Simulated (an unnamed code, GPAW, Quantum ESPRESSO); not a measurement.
# Angle-resolved view of monolayer T-ZrS2, part 4 of 9

Aim: the bands that angle-resolved photoemission would see on monolayer T-ZrS2, and the vacuum level.

unnamed code, Quantum ESPRESSO 7.5 and GPAW 26.7.0; DFT, PBEsol, plane-wave PAW, default files, scalar-relativistic (the session's first sound run).

So far, gap on the k-mesh (eV): step 2 (the crystal that the slab is cut from) 0.722.

## (6) The same cell in Quantum ESPRESSO

This step: DFT, PBEsol, plane waves, ultrasoft GBRV pseudopotentials, scalar-relativistic (Quantum ESPRESSO 7.5).

The main run's cell is run in Quantum ESPRESSO, with other potentials, to see which digits hang on the program.

scf.in

```
&control
  calculation = 'scf'
  prefix = 'pes'
  outdir = './tmp'
  pseudo_dir = './pp'
  tprnfor = .true.
/
&system
  ibrav = 0
  nat = 3
  ntyp = 2
  ecutwfc = 40.0
  ecutrho = 200.0
  occupations = 'smearing'
  nbnd = 20
  smearing = 'fd'
  degauss = 0.00147
/
&electrons
  conv_thr = 1.8e-08
  mixing_beta = 0.3
  electron_maxstep = 120
  mixing_mode = 'local-TF'
/
ATOMIC_SPECIES
S 32.0600 s_pbesol_v1.4.uspp.F.UPF
Zr 91.2240 zr_pbesol_v1.uspp.F.UPF
CELL_PARAMETERS angstrom
 3.629999041 -0.000000000 0.000000000
 -1.814999520 3.143671385 0.000000000
 0.000000000 0.000000000 17.915640000
ATOMIC_POSITIONS crystal
S 0.333333333 0.666666667 0.580655587
Zr 0.000000000 0.000000000 0.500000000
S 0.666666667 0.333333333 0.419344413
K_POINTS automatic
12 12 1 0 0 0
```

The run is started by

```console
$ OMP_NUM_THREADS=1 mpirun -n 4 pw.x -nk 4 -in scf.in > scf.out
```

What it wrote:

```text
Program PWSCF v.7.5 starts

     This program is part of the open-source Quantum ESPRESSO suite
     for quantum simulation of materials; please cite
         "P. Giannozzi et al., J. Phys.:Condens. Matter 21 395502 (2009);
         "P. Giannozzi et al., J. Phys.:Condens. Matter 29 465901 (2017);
         "P. Giannozzi et al., J. Chem. Phys. 152 154105 (2020);
          URL
     in publications or presentations arising from this work. More details at

     Parallel version (MPI & OpenMP), running on       4 processor cores
     Number of MPI processes:                 4
     Threads/MPI process:                     1

     MPI processes distributed on     1 nodes
     435744 MiB available memory on the printing compute node when the environment starts

     Current dimensions of program PWSCF are:
     Max number of different atomic species (ntypx) = 10
     Max number of k-points (npk) =  40000
     Max angular momentum in pseudopotentials (lmaxx) =  4
     Message from routine setup:
     using ibrav=0 with symmetry is DISCOURAGED, use correct ibrav instead

     K-points division:     npool     =       4
     Subspace diagonalization in iterative solution of the eigenvalue problem:
     a serial algorithm will be used

     G-vector sticks info
     --------------------
     sticks:   dense  smooth     PW     G-vecs:    dense   smooth      PW
     Sum         649     511    151                65961    47111    7749

     Using Slab Decomposition

     bravais-lattice index     =            0
     lattice parameter (alat)  =       6.8597  a.u.
     unit-cell volume          =    1379.6616 (a.u.)^3
     number of atoms/cell      =            3
     number of atomic types    =            2
     number of electrons       =        24.00
     number of Kohn-Sham states=           20
     kinetic-energy cutoff     =      40.0000  Ry
     charge density cutoff     =     200.0000  Ry
     scf convergence threshold =      1.8E-08
     mixing beta               =       0.3000
     number of iterations used =            8  local-TF  mixing
     Exchange-correlation= SLA  PW   PSX  PSC
                           (   1   4  10   8   0   0   0)

     celldm(1)=   6.859704  celldm(2)=   0.000000  celldm(3)=   0.000000
     celldm(4)=   0.000000  celldm(5)=   0.000000  celldm(6)=   0.000000

     crystal axes: (cart. coord. in units of alat)
               a(1) = (   1.000000  -0.000000   0.000000 )
               a(2) = (  -0.500000   0.866025   0.000000 )
               a(3) = (   0.000000   0.000000   4.935439 )

     reciprocal axes: (cart. coord. in units 2 pi/alat)
               b(1) = (  1.000000  0.577350 -0.000000 )
               b(2) = (  0.000000  1.154701 -0.000000 )
               b(3) = ( -0.000000 -0.000000  0.202616 )

     PseudoPot. # 1 for S  read from file:
     ./pp/s_pbesol_v1.4.uspp.F.UPF
     Pseudo is Ultrasoft + core correction, Zval =  6.0
     Generated by new atomic code, or converted to UPF format
     Using radial grid of  907 points,  6 beta functions with:
                l(1) =   0
                l(2) =   0
                l(3) =   1
                l(4) =   1
                l(5) =   2
                l(6) =   2
     Q(r) pseudized with  8 coefficients,  rinner =    1.300   1.300   1.300
                                                       1.300   1.300

     PseudoPot. # 2 for Zr read from file:
     ./pp/zr_pbesol_v1.uspp.F.UPF
     Pseudo is Ultrasoft + core correction, Zval = 12.0
     Generated by new atomic code, or converted to UPF format
     Using radial grid of  887 points,  6 beta functions with:
                l(1) =   0
                l(2) =   0
                l(3) =   1
                l(4) =   1
                l(5) =   2
                l(6) =   2
     Q(r) pseudized with  6 coefficients,  rinner =    1.200   1.200   1.200
                                                       1.200   1.200

     atomic species   valence    mass     pseudopotential
     S                 6.00    32.06000     S ( 1.00)
     Zr               12.00    91.22400     Zr( 1.00)

     12 Sym. Ops., with inversion, found

   Cartesian axes

     site n.     atom                  positions (alat units)
         1        S      tau(   1) = (  -0.0000000   0.5773503   2.8657904  )
         2        Zr     tau(   2) = (   0.0000000   0.0000000   2.4677197  )
         3        S      tau(   3) = (   0.5000000   0.2886751   2.0696489  )

     number of k points=    19  Fermi-Dirac smearing, width (Ry)=  0.0015
                       cart. coord. in units 2pi/alat
        k(    1) = (   0.0000000   0.0000000   0.0000000), wk =   0.0138889
        k(    2) = (   0.0000000   0.0962250   0.0000000), wk =   0.0833333
        k(    3) = (   0.0000000   0.1924501   0.0000000), wk =   0.0833333
        k(    4) = (   0.0000000   0.2886751   0.0000000), wk =   0.0833333
        k(    5) = (   0.0000000   0.3849002   0.0000000), wk =   0.0833333
        k(    6) = (   0.0000000   0.4811252   0.0000000), wk =   0.0833333
        k(    7) = (   0.0000000  -0.5773503   0.0000000), wk =   0.0416667
        k(    8) = (   0.0833333   0.1443376   0.0000000), wk =   0.0833333
        k(    9) = (   0.0833333   0.2405626   0.0000000), wk =   0.1666667
        k(   10) = (   0.0833333   0.3367877   0.0000000), wk =   0.1666667
        k(   11) = (   0.0833333   0.4330127   0.0000000), wk =   0.1666667
        k(   12) = (   0.0833333   0.5292377   0.0000000), wk =   0.1666667
        k(   13) = (   0.1666667   0.2886751   0.0000000), wk =   0.0833333
        k(   14) = (   0.1666667   0.3849002   0.0000000), wk =   0.1666667
        k(   15) = (   0.1666667   0.4811252   0.0000000), wk =   0.1666667
        k(   16) = (   0.1666667   0.5773503   0.0000000), wk =   0.0833333
        k(   17) = (   0.2500000   0.4330127   0.0000000), wk =   0.0833333
        k(   18) = (   0.2500000   0.5292377   0.0000000), wk =   0.1666667
        k(   19) = (   0.3333333   0.5773503   0.0000000), wk =   0.0277778

     Dense  grid:    65961 G-vectors     FFT dimensions: (  32,  32, 160)

     Smooth grid:    47111 G-vectors     FFT dimensions: (  27,  27, 144)

     Initial potential from superposition of free atoms

     starting charge      23.9980, renormalised to      24.0000

     negative rho (up, down):  6.071E-02 0.000E+00
     Starting wfcs are   21 randomized atomic wfcs

[...]
total energy              =    -147.49725885 Ry
     estimated scf accuracy    <       0.00100603 Ry

     iteration #  9     ecut=    40.00 Ry     beta= 0.30
     Davidson diagonalization with overlap
     ethr =  2.52E-06,  avg # of iterations =  8.8

     negative rho (up, down):  6.369E-02 0.000E+00

     total energy              =    -147.49744870 Ry
     estimated scf accuracy    <       0.00009614 Ry

     iteration # 10     ecut=    40.00 Ry     beta= 0.30
     Davidson diagonalization with overlap
     ethr =  4.01E-07,  avg # of iterations =  8.0

     negative rho (up, down):  6.345E-02 0.000E+00

     total energy              =    -147.49744870 Ry
     estimated scf accuracy    <       0.00006047 Ry

     iteration # 11     ecut=    40.00 Ry     beta= 0.30
     Davidson diagonalization with overlap
     ethr =  2.52E-07,  avg # of iterations =  3.5

     negative rho (up, down):  6.299E-02 0.000E+00

     total energy              =    -147.49745686 Ry
     estimated scf accuracy    <       0.00000182 Ry

     iteration # 12     ecut=    40.00 Ry     beta= 0.30
     Davidson diagonalization with overlap
     ethr =  7.57E-09,  avg # of iterations =  7.0

     negative rho (up, down):  6.304E-02 0.000E+00

     total energy              =    -147.49745808 Ry
     estimated scf accuracy    <       0.00000019 Ry

     iteration # 13     ecut=    40.00 Ry     beta= 0.30
     Davidson diagonalization with overlap
     ethr =  7.76E-10,  avg # of iterations =  3.8

     negative rho (up, down):  6.305E-02 0.000E+00

     total energy              =    -147.49745817 Ry
     estimated scf accuracy    <       0.00000018 Ry

     iteration # 14     ecut=    40.00 Ry     beta= 0.30
     Davidson diagonalization with overlap
     ethr =  7.54E-10,  avg # of iterations =  2.0

     negative rho (up, down):  6.305E-02 0.000E+00

     total energy              =    -147.49745818 Ry
     estimated scf accuracy    <       0.00000002 Ry

     iteration # 15     ecut=    40.00 Ry     beta= 0.30
     Davidson diagonalization with overlap
     ethr =  7.85E-11,  avg # of iterations =  3.2

     negative rho (up, down):  6.305E-02 0.000E+00

     End of self-consistent calculation

          k = 0.0000 0.0000 0.0000 (  5805 PWs)   bands (ev):

   -50.6445 -28.7646 -28.5932 -28.5932 -14.4746 -13.2502  -5.8362  -4.6521
    -4.6521  -2.8670  -1.9457  -1.9457  -0.3193  -0.3193   0.6242   3.3773
     3.3773   3.5934   4.0417   4.3168

          k = 0.0000 0.0962 0.0000 (  5832 PWs)   bands (ev):

   -50.6430 -28.7601 -28.6140 -28.5977 -14.3985 -13.2620  -5.7432  -4.8167
    -4.6065  -2.6855  -2.4423  -2.1656  -0.2441  -0.0519   0.7316   2.9760
     3.3260   3.7930   4.2579   4.6460

          k = 0.0000 0.1925 0.0000 (  5870 PWs)   bands (ev):

   -50.6389 -28.7479 -28.6702 -28.6097 -14.1870 -13.2925  -5.4939  -5.0920
    -4.4950  -3.4118  -2.5511  -2.4176  -0.3151   0.4582   1.0048   2.5778
     3.2586   4.2518   4.6644   5.0868

          k = 0.0000 0.2887 0.0000 (  5874 PWs)   bands (ev):

   -50.6332 -28.7483 -28.7285 -28.6260 -13.8962 -13.3201  -5.4164  -5.0450
    -4.3913  -4.3148  -2.8364  -2.4439  -0.5230   0.9159   1.3001   2.6870
     3.3136   4.8010   5.1520   5.6387

          k = 0.0000 0.3849 0.0000 (  5910 PWs)   bands (ev):

   -50.6276 -28.8211 -28.7130 -28.6423 -13.6573 -13.2704  -5.7171  -5.0400
    -4.4286  -4.3698  -2.9372  -2.7851  -0.7193   1.2351   1.5526   3.3320
     3.5036   4.9313   5.6177   5.9038

          k = 0.0000 0.4811 0.0000 (  5910 PWs)   bands (ev):

   -50.6234 -28.8746 -28.7005 -28.6542 -13.5950 -13.0986  -6.1753  -4.9494
    -4.4092  -4.2331  -3.1071  -2.9183  -0.8502   1.4367   1.7550   3.7020
     4.1676   4.5293   5.3378   6.4939

          k = 0.0000-0.5774 0.0000 (  5918 PWs)   bands (ev):

   -50.6219 -28.8940 -28.6959 -28.6585 -13.5930 -13.0085  -6.3675  -4.7904
    -4.4331  -4.3044  -3.1618  -2.8964  -0.9011   1.5123   1.8406   3.7835
     4.2882   4.6215   5.2508   6.5349

          k = 0.0833 0.1443 0.0000 (  5845 PWs)   bands (ev):

   -50.6402 -28.7517 -28.6515 -28.6069 -14.2543 -13.2835  -5.5663  -5.0257
    -4.5407  -3.0572  -2.5695  -2.4644   0.0182   0.0256   0.9598   2.7157
     3.1409   4.1343   4.5419   4.9741

          k = 0.0833 0.2406 0.0000 (  5884 PWs)   bands (ev):

[...]
3.0288   4.6242   5.0089   5.5150

          k = 0.0833 0.3368 0.0000 (  5891 PWs)   bands (ev):

[...]
3.3395   5.1834   5.4952   6.0246

          k = 0.0833 0.4330 0.0000 (  5911 PWs)   bands (ev):

[...]
3.9703   5.0816   5.7316   6.1104

          k = 0.0833 0.5292 0.0000 (  5898 PWs)   bands (ev):

[...]
4.4931   4.7265   5.4375   6.8351

          k = 0.1667 0.2887 0.0000 (  5893 PWs)   bands (ev):

[...]
3.2175   5.1380   5.5158   6.0612

          k = 0.1667 0.3849 0.0000 (  5915 PWs)   bands (ev):

[...]
3.8567   5.6856   5.9545   6.4191

          k = 0.1667 0.4811 0.0000 (  5901 PWs)   bands (ev):

[...]
4.2887   5.5262   6.0187   6.5544

          k = 0.1667 0.5774 0.0000 (  5899 PWs)   bands (ev):

   -50.6206 -28.8675 -28.7072 -28.6924 -13.4612 -13.0781  -6.0444  -5.1325
    -4.2588  -4.1321  -3.7980  -3.2285  -0.1659   1.4254   1.5059   3.1977
     4.3190   5.3821   5.9805   7.1611

          k = 0.2500 0.4330 0.0000 (  5925 PWs)   bands (ev):

   -50.6219 -28.8358 -28.7202 -28.6950 -13.3441 -13.2792  -5.6170  -5.2816
    -4.4468  -4.0693  -4.0255  -3.0849   0.2943   0.8067   1.6399   2.8640
     4.1997   6.1450   6.2184   6.6215

          k = 0.2500 0.5292 0.0000 (  5905 PWs)   bands (ev):

   -50.6198 -28.8378 -28.7498 -28.6903 -13.3367 -13.1673  -5.6764  -5.2718
    -4.6651  -3.9995  -3.8971  -3.3609   0.2817   1.1240   1.4669   3.0905
     4.0129   6.2239   6.5486   6.8756

          k = 0.3333 0.5774 0.0000 (  5889 PWs)   bands (ev):

   -50.6191 -28.7999 -28.7999 -28.6883 -13.2313 -13.2313  -5.3177  -5.3177
    -5.1583  -3.8341  -3.8341  -3.5726   0.4424   1.2383   1.2383   3.4709
     3.4709   6.6787   7.1594   7.1595

     the Fermi energy is    -1.5062 ev

!    total energy              =    -147.49745818 Ry
     estimated scf accuracy    <          2.8E-10 Ry
     smearing contrib. (-TS)   =      -0.00000000 Ry
     internal energy E=F+TS    =    -147.49745818 Ry

     The total energy is F=E-TS. E is the sum of the following terms:
     one-electron contribution =    -626.50972277 Ry
     hartree contribution      =     313.64120688 Ry
     xc contribution           =     -34.39565112 Ry
     ewald contribution        =     199.76670883 Ry

     convergence has been achieved in  15 iterations

     negative rho (up, down):  6.305E-02 0.000E+00

     Forces acting on atoms (cartesian axes, Ry/au):

     atom    1 type  1   force =     0.00000000    0.00000000    0.00153309
     atom    2 type  2   force =     0.00000000    0.00000000    0.00000000
     atom    3 type  1   force =     0.00000000    0.00000000   -0.00153309

     Total force =     0.002168     Total SCF correction =     0.000018

     XML data file, charge density, pseudopotentials, collected wavefunctions

     Called by init_run:

     Called by electrons:

     Called by c_bands:

     Called by *egterg:

     Called by h_psi:

     General routines

     Parallel routines

=------------------------------------------------------------------------------=
   JOB DONE.
=------------------------------------------------------------------------------=
```

Numbers from this step:

```
free energy       : -2006.8052 eV
Fermi energy      : -1.506 eV
gap on the k-mesh : 1.045 eV
```

## (7) Quantum ESPRESSO: planar potential

pp.x writes the bare plus Hartree potential and average.x takes its planar mean, whose flat part in the vacuum is the vacuum level.

pp.in

```
&inputpp
  prefix = 'pes'
  outdir = './tmp'
  filplot = 'v.dat'
  plot_num = 11
/
```

average.in

```
1
v.dat
1.0
400
3
3.779
```

The run is started by

```console
$ OMP_NUM_THREADS=1 pp.x -in pp.in > pp.out
$ OMP_NUM_THREADS=1 average.x < average.in > average.out
```

What it wrote:

```text
[banner, memory and clock lines left out]
Program POST-PROC v.7.5 starts

          URL

     ./tmp/pes.save/

     IMPORTANT: XC functional enforced from input :
     Exchange-correlation= PBESOL
                           (   1   4  10   8   0   0   0)
     Any further DFT definition will be discarded
     Please, verify this is what you really want

     G-vector sticks info

     negative rho (up, down):  6.305E-02 0.000E+00

     Calling punch_plot, plot_num =  11
     Writing data to file  v.dat
     Message from routine chdens:
     namelist plot not found or invalid, exiting
```

Numbers from this step:

```
ionisation potential, upper face                                    : 6.379 eV
upper vacuum level less the lowest empty level (Kohn–Sham affinity) : 5.335 eV
ionisation potential, lower face                                    : 6.379 eV
```

From the valence-band maximum. Planar mean, electrostatic potential against z:

```
z (Å)  planar mean, electrostatic potential (eV)
    0                                       6.38
    1                                       6.38
    2                                       6.38
    3                                       6.38
    4                                       6.38
    5                                       6.37
    6                                       6.06
    7                                      -1.21
    8                                      -6.31
    9                                      -20.2
   10                                      -7.09
   11                                      0.422
   12                                       6.13
   13                                       6.37
   14                                       6.38
   15                                       6.38
   16                                       6.38
   17                                       6.38
```

[end of part 4 of 9]

[Logs are printed without paths, hosts, clocks, repeated set-up lines and the standing remarks that a program may print on its own settings, such as how far it seeks lower states.]

[Hosts, paths, dates, database ids (printed as entryN), source tags and the programs' standing remarks are cut or masked in the printed files.]

[Maps of the electrostatic potential energy from the unnamed code leave out the sawtooth potential of an applied field or a dipole correction, so their vacuum need not be flat; work functions include it.]
